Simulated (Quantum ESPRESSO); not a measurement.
## Magnetic state of MnAu4 from several starts

Wanted: the moments of MnAu4 and the energy of each order that was tried.

Main program and level: Quantum ESPRESSO 7.5; PBEsol; plane waves with GBRV 1.5 PBEsol potentials, no spin-orbit coupling.

Report form: the programs' logs are mostly left out.

## Step 1: Set-up

It takes space group I4/m (No. 87, tetragonal). The conventional cell has a = 6.531 Å, b = 6.531 Å, c = 4.002 Å, α = 90.00°, β = 90.00°, γ = 90.00°. Mn has 12 Au at 2.86 to 2.93 Å nearest. Nearest to Au lie 9 Au at 2.85 to 2.98 Å and 3 Mn at 2.86 to 2.93 Å. Farther neighbours are not listed.

Coordinates:

```cif
data_structure
_symmetry_space_group_name_H-M 'I4/m'
_symmetry_Int_Tables_number 87
_cell_length_a 6.5306
_cell_length_b 6.5306
_cell_length_c 4.0021
_cell_angle_alpha 90.000
_cell_angle_beta 90.000
_cell_angle_gamma 90.000
_cell_volume 170.68
loop_
_atom_site_label
_atom_site_type_symbol
_atom_site_symmetry_multiplicity
_atom_site_Wyckoff_symbol
_atom_site_fract_x
_atom_site_fract_y
_atom_site_fract_z
_atom_site_occupancy
Mn1 Mn 2 a 0.00000 0.00000 0.00000 1
Au1 Au 8 h 0.79539 0.39846 0.00000 1
```

The cell comes from Materials Project 2023-11-01, a database of computed structures, and need not be the stable phase.

## Step 2: Start 1: ferro +

The signs are those of the starting moments on the seeded atoms, the atoms that are given a moment.

The input, pw.in:

```
&CONTROL
  calculation = 'scf'
  prefix = 'pwscf'
  outdir = './tmp'
  pseudo_dir = './pseudo'
  disk_io = 'nowf'
/
&SYSTEM
  ibrav = 0
  celldm(1) = 8
  nat = 5
  ntyp = 2
  ecutwfc = 40
  ecutrho = 280
  nbnd = 41
  occupations = 'smearing'
  smearing = 'fd'
  degauss = 0.00734986
  nspin = 2
  starting_magnetization(1) = 0.2333
  starting_magnetization(2) = 0
/
&ELECTRONS
  conv_thr = 1d-08
  electron_maxstep = 150
  mixing_beta = 0.3
/
ATOMIC_SPECIES
Mn     54.9380 mn_pbesol_v1.5.uspp.F.UPF
Au    196.9666 au_pbesol_v1.uspp.F.UPF
CELL_PARAMETERS alat
  -0.7713098232084    0.7713098232084    0.4726816080395
   0.7713098232084   -0.7713098232084    0.4726816080395
   0.7713098232084    0.7713098232084   -0.4726816080395
ATOMIC_POSITIONS crystal
Mn      0.0000000000    0.0000000000    0.0000000000
Au      0.6015449600    0.7953882600    0.3969332300
Au      0.7953882600    0.3984550400    0.1938433000
Au      0.2046117400    0.6015449600    0.8061567000
Au      0.3984550400    0.2046117400    0.6030667700
K_POINTS automatic
8 8 8 0 0 0
```

Started as:

```sh
$ OMP_NUM_THREADS=1 mpirun -n 4 pw.x -nk 4 -in pw.in > pw.out
```

Run time: 2.4 min. Hardware: 4 MPI ranks of Arm Neoverse V1, shared host; peak memory 0.91 GiB; 9.4 min of CPU time.

Spin moment in the atom's sphere by atom:

```
atom  spin moment in the atom's sphere (μB)
 Mn1                                   4.02
 Au2                                   0.03
 Au3                                   0.03
 Au4                                   0.03
 Au5                                   0.03
```

Read from the output:

```
smearing term TS       : 0.05161 eV
magnetization          : 4.16 μB
absolute magnetization : 4.489 μB
final state            : ferromagnetic
```

Spin density in the ab plane of the conventional cell at fractional z = 0.000, with atoms of Mn and Au within 0.2 Å of it.

Values in e/Å³, 10 rows by 16 columns, each cell a mean:
```
3.0 1.0 0.1 0.0 0.0 0.0 0.0 0.0 0.0 0.0 0.0 0.0 0.0 0.1 0.5 2.2
0.1 0.1 0.0 0.0 0.0 0.0 0.0 0.0 0.0 0.0 0.0 0.0 0.0 0.0 0.1 0.1
0.0 0.0 0.0 0.0 0.0 0.0 0.0 0.0 0.0 0.0 0.0 0.0 0.0 0.0 0.0 0.0
0.0 0.0 0.0 0.0 0.0 0.0 0.0 0.0 0.0 0.0 0.0 0.0 0.0 0.0 0.0 0.0
0.0 0.0 0.0 0.0 0.0 0.0 0.0 0.0 0.0 0.0 0.0 0.0 0.0 0.0 0.0 0.0
0.0 0.0 0.0 0.0 0.0 0.0 0.0 0.0 0.0 0.0 0.0 0.0 0.0 0.0 0.0 0.0
0.0 0.0 0.0 0.0 0.0 0.0 0.0 0.0 0.0 0.0 0.0 0.0 0.0 0.0 0.0 0.0
0.0 0.0 0.0 0.0 0.0 0.0 0.0 0.0 0.0 0.0 0.0 0.0 0.0 0.0 0.0 0.0
0.3 0.2 0.0 0.0 0.0 0.0 0.0 0.0 0.0 0.0 0.0 0.0 0.0 0.0 0.1 0.3
4.3 1.4 0.2 0.0 0.0 0.0 0.0 0.0 0.0 0.0 0.0 0.0 0.0 0.1 0.7 3.3
```
Columns run along a (6.5 Å), rows up along b (6.5 Å), edges of the conventional cell, whose origin can differ from the input's. Atoms in or near the plane, at fractional coordinates: Mn at (0.00, 0.00), Au at (0.80, 0.40), Au at (0.40, 0.20), Au at (0.60, 0.80), Au at (0.20, 0.60).

Valence density in the ab plane of the conventional cell at fractional z = 0.000, with atoms of Mn and Au within 0.2 Å of it. It is the smooth field of the valence electrons, not physical close to the nuclei.

Ten steps, logarithmic in the rise over the least value, from '_' (0 e/Å³) to '@' (16 e/Å³), each cell a mean:
```
@@%%--__________..::::::::..__::**@@
**==..__________::==++++==::....--**
::....________..--++****++--..__..::
__..........__..--**####**==..______
__..--====--....--++****++--..______
..--++****++--..::--++++==::..______
..==**##**++--......::::::....______
..==**##**++--..____......::::::..__
..--++**++==::..______..--==++==--..
....::----::..________::==******==::
..__..............__..::++**##**++::
________..::------::..::==******++::
________::==++**++--::..--++++++--..
______..::++**##**==::....::--::..__
..____..--++**##**==::______........
==::....::==++**++==..__________::--
%%**::....::====--::..________..==%%
@@%%==..__............________::**@@
```
Columns run along a (6.5 Å), rows up along b (6.5 Å), edges of the conventional cell, whose origin can differ from the input's. Atoms in or near the plane, at fractional coordinates: Mn at (0.00, 0.00), Au at (0.80, 0.40), Au at (0.40, 0.20), Au at (0.60, 0.80), Au at (0.20, 0.60).

## Step 3: Run 2, typed as antiferro q=(0,0,1/2) +−

This order needs a doubled cell of 10 atoms. The wavevector q is in fractions of the reciprocal vectors of the crystal's primitive cell, as the cells of these inputs are built from it; moments change sign between cells as cos(2π q·R).

The input, pw.in:

```
&CONTROL
  calculation = 'scf'
  prefix = 'pwscf'
  outdir = './tmp'
  pseudo_dir = './pseudo'
  disk_io = 'nowf'
/
&SYSTEM
  ibrav = 0
  celldm(1) = 8
  nat = 10
  ntyp = 3
  ecutwfc = 40
  ecutrho = 280
  nbnd = 74
  occupations = 'smearing'
  smearing = 'fd'
  degauss = 0.00734986
  nspin = 2
  starting_magnetization(1) = 0.2333
  starting_magnetization(2) = -0.2333
  starting_magnetization(3) = 0
/
&ELECTRONS
  conv_thr = 2d-08
  electron_maxstep = 150
  mixing_beta = 0.3
/
ATOMIC_SPECIES
Mn1    54.9380 mn_pbesol_v1.5.uspp.F.UPF
Mn2    54.9380 mn_pbesol_v1.5.uspp.F.UPF
Au    196.9666 au_pbesol_v1.uspp.F.UPF
CELL_PARAMETERS alat
  -0.7713098232084    0.7713098232084    0.4726816080395
   0.7713098232084   -0.7713098232084    0.4726816080395
   1.5426196464168    1.5426196464168   -0.9453632160790
ATOMIC_POSITIONS crystal
Mn1     0.0000000000    0.0000000000    0.0000000000
Mn2     0.0000000000    0.0000000000    0.5000000000
Au      0.6015449600    0.7953882600    0.1984666150
Au      0.6015449600    0.7953882600    0.6984666150
Au      0.7953882600    0.3984550400    0.0969216500
Au      0.7953882600    0.3984550400    0.5969216500
Au      0.2046117400    0.6015449600    0.4030783500
Au      0.2046117400    0.6015449600    0.9030783500
Au      0.3984550400    0.2046117400    0.3015333850
Au      0.3984550400    0.2046117400    0.8015333850
K_POINTS automatic
8 8 4 0 0 0
```

Elapsed: 10 min, on 4 MPI ranks; peak memory 2 GiB.

Spin moment in the atom's sphere by atom:

```
atom  spin moment in the atom's sphere (μB)
 Mn1                                   4.05
 Mn2                                  -4.05
 Au3                                   0.02
 Au4                                  -0.02
 Au5                                   0.04
 Au6                                  -0.04
 Au7                                  -0.04
 Au8                                   0.04
 Au9                                  -0.02
Au10                                   0.02
```

This step gave:

```
smearing term TS       : 0.1251 eV
magnetization          : 0 μB
absolute magnetization : 8.978 μB
final state            : antiferromagnetic
```

Spin density in the ac plane at fractional y = 0.000, with atoms of Mn within 0.2 Å of it.

Ten even steps from '0' (-5.7 e/Å³) to '9' (5.7 e/Å³), each cell a mean:
```
86555444455558
55554444455555
55544444455555
55444444444555
44455444444444
45555544444444
55555555544445
55555555554555
44445555555544
44444555555444
34444555554444
02444555544441
13444555544441
44445555544444
44455555544444
44555555555444
55544555555555
54444455555555
44444444455554
44444444445444
55554444444455
55555444444555
65555444445555
97555444455558
```
Columns run along a (5.0 Å), rows up along c (10.1 Å). Atoms in or near the plane, at fractional coordinates: Mn at (0.00, 0.00), Mn at (0.00, 0.50).

Valence density in the ac plane at fractional y = 0.000, with atoms of Mn within 0.2 Å of it. It is the smooth field of the valence electrons, not physical close to the nuclei.

Ten steps, logarithmic in the rise over the least value, from '_' (0 e/Å³) to '@' (15 e/Å³), each cell a mean:
```
@@##--____........____::**@@
++--..____......______..--++
..............__________....
__..::----::..______......__
..::==++==--::__..::----::..
..--==++++--::..::--====--::
..::--==--::....::==++++--::
....::::..____..::--====::..
________________..::::::..__
--::..__________......__..::
%%**--______......____..--##
@@@@==..__........____::**@@
@@##--____........____::**@@
++--..____......______..--++
..............__________....
__..::----::..______......__
..::==++==--::__..::----::..
..--==++++--::..::--====--::
..::--==--::....::==++++--::
....::::..____..::--====::..
________________..::::::..__
--::..__________......__..::
%%**--______......____..--##
@@@@==..__........____::**@@
```
Columns run along a (5.0 Å), rows up along c (10.1 Å). Atoms in or near the plane, at fractional coordinates: Mn at (0.00, 0.00), Mn at (0.00, 0.50).

## Step 4: Start 3: antiferro q=(1/2,1/2,1/2) +−

The cell is doubled to 10 atoms to hold this order.

The input, pw.in:

```
&CONTROL
  calculation = 'scf'
  prefix = 'pwscf'
  outdir = './tmp'
  pseudo_dir = './pseudo'
  disk_io = 'nowf'
/
&SYSTEM
  ibrav = 0
  celldm(1) = 8
  nat = 10
  ntyp = 3
  ecutwfc = 40
  ecutrho = 280
  nbnd = 74
  occupations = 'smearing'
  smearing = 'fd'
  degauss = 0.00734986
  nspin = 2
  starting_magnetization(1) = 0.2333
  starting_magnetization(2) = -0.2333
  starting_magnetization(3) = 0
/
&ELECTRONS
  conv_thr = 2d-08
  electron_maxstep = 150
  mixing_beta = 0.3
/
ATOMIC_SPECIES
Mn1    54.9380 mn_pbesol_v1.5.uspp.F.UPF
Mn2    54.9380 mn_pbesol_v1.5.uspp.F.UPF
Au    196.9666 au_pbesol_v1.uspp.F.UPF
CELL_PARAMETERS alat
  -1.5426196464168    1.5426196464168    0.9453632160790
   0.0000000000000    0.0000000000000    0.9453632160790
   0.0000000000000    1.5426196464168    0.0000000000000
ATOMIC_POSITIONS crystal
Mn1     0.0000000000    0.0000000000    0.0000000000
Mn2     0.5000000000    0.0000000000    0.0000000000
Au      0.7046117350    0.7953882600    0.3969332300
Au      0.2046117350    0.7953882600    0.3969332300
Au      0.1015449600    0.3984550400    0.1938433000
Au      0.6015449600    0.3984550400    0.1938433000
Au      0.3984550400    0.6015449600    0.8061567000
Au      0.8984550400    0.6015449600    0.8061567000
Au      0.7953882650    0.2046117400    0.6030667700
Au      0.2953882650    0.2046117400    0.6030667700
K_POINTS automatic
4 8 8 0 0 0
```

The job ended after 6.4 min (4 MPI ranks; peak memory 1.4 GiB).

Spin moment in the atom's sphere by atom:

```
atom  spin moment in the atom's sphere (μB)
 Mn1                                   4.07
 Mn2                                  -4.07
 Au3                                   0.02
 Au4                                  -0.02
 Au5                                   0.02
 Au6                                  -0.02
 Au7                                  -0.02
 Au8                                   0.02
 Au9                                  -0.02
Au10                                   0.02
```

Numbers from this step:

| Property | Result |
| --- | --- |
| smearing term TS | 0.1243 eV |
| magnetization | 0 μB |
| absolute magnetization | 8.945 μB |
| final state | antiferromagnetic |

## Step 5: Run 4 (no spin polarisation)

The input, pw.in:

```
&CONTROL
  calculation = 'scf'
  prefix = 'pwscf'
  outdir = './tmp'
  pseudo_dir = './pseudo'
  disk_io = 'nowf'
/
&SYSTEM
  ibrav = 0
  celldm(1) = 8
  nat = 5
  ntyp = 2
  ecutwfc = 40
  ecutrho = 280
  nbnd = 39
  occupations = 'smearing'
  smearing = 'fd'
  degauss = 0.00734986
/
&ELECTRONS
  conv_thr = 1d-08
  electron_maxstep = 150
  mixing_beta = 0.3
/
ATOMIC_SPECIES
Mn     54.9380 mn_pbesol_v1.5.uspp.F.UPF
Au    196.9666 au_pbesol_v1.uspp.F.UPF
CELL_PARAMETERS alat
  -0.7713098232084    0.7713098232084    0.4726816080395
   0.7713098232084   -0.7713098232084    0.4726816080395
   0.7713098232084    0.7713098232084   -0.4726816080395
ATOMIC_POSITIONS crystal
Mn      0.0000000000    0.0000000000    0.0000000000
Au      0.6015449600    0.7953882600    0.3969332300
Au      0.7953882600    0.3984550400    0.1938433000
Au      0.2046117400    0.6015449600    0.8061567000
Au      0.3984550400    0.2046117400    0.6030667700
K_POINTS automatic
8 8 8 0 0 0
```

It took 1.8 min on 4 MPI ranks; peak memory 0.74 GiB.

Read from the output:

| Item | Value |
| --- | --- |
| smearing term TS | 0.3321 eV |
| final state | non-magnetic (no spin polarisation) |

## Step 6: The states side by side

An order is kept where moments of 0.15 μB or more survive with the typed signs; meshes match where a doubled cell samples the same k points as the first cell.

Orders:

```
                       start        final state  typed order kept  energy over the lowest (meV a seeded atom)  largest site moment (μB)  net moment (μB a cell of the first run)  mesh matched  CPU time (s)
                     ferro +      ferromagnetic               yes                                           0                      4.02                                     4.16           yes         566.6
    antiferro q=(0,0,1/2) +-  antiferromagnetic               yes                                        78.2                     4.053                                        0           yes          2402
antiferro q=(1/2,1/2,1/2) +-  antiferromagnetic               yes                                       91.95                      4.07                                        0           yes          1542
        no spin polarisation       non-magnetic                 -                                        2054                         0                                        0           yes           443
```

## Step 7: Results

```
lowest state found      : ferromagnetic (from ferro +)
largest site moment     : 4.02 μB
next state with moments : antiferromagnetic, 78.2 meV a seeded atom higher
state without moments   : 2054 meV a seeded atom higher
```

What this shows: Forming the moments gains more than four times the spread of the orders, as local moments do. Only these 4 starts were compared; other wavevectors, canted and longer-period orders were not. Energies are free energies at an electronic temperature of 1160 K, which lowers moments and differences where the moments are itinerant.

[Logs and program files are shortened in this print: banners, set-up blocks, solver, clock and traceback lines can be left out without a mark of their own.]

[Logs are printed without paths, hosts, clocks, repeated set-up lines and the standing remarks that a program may print on its own settings, such as how far it seeks lower states.]

[Hosts, paths, dates, database ids (printed as entryN), source tags and the programs' standing remarks are cut or masked in the printed files.]

[Where a cell is said to come from a database of computed structures, the database is the Materials Project.]
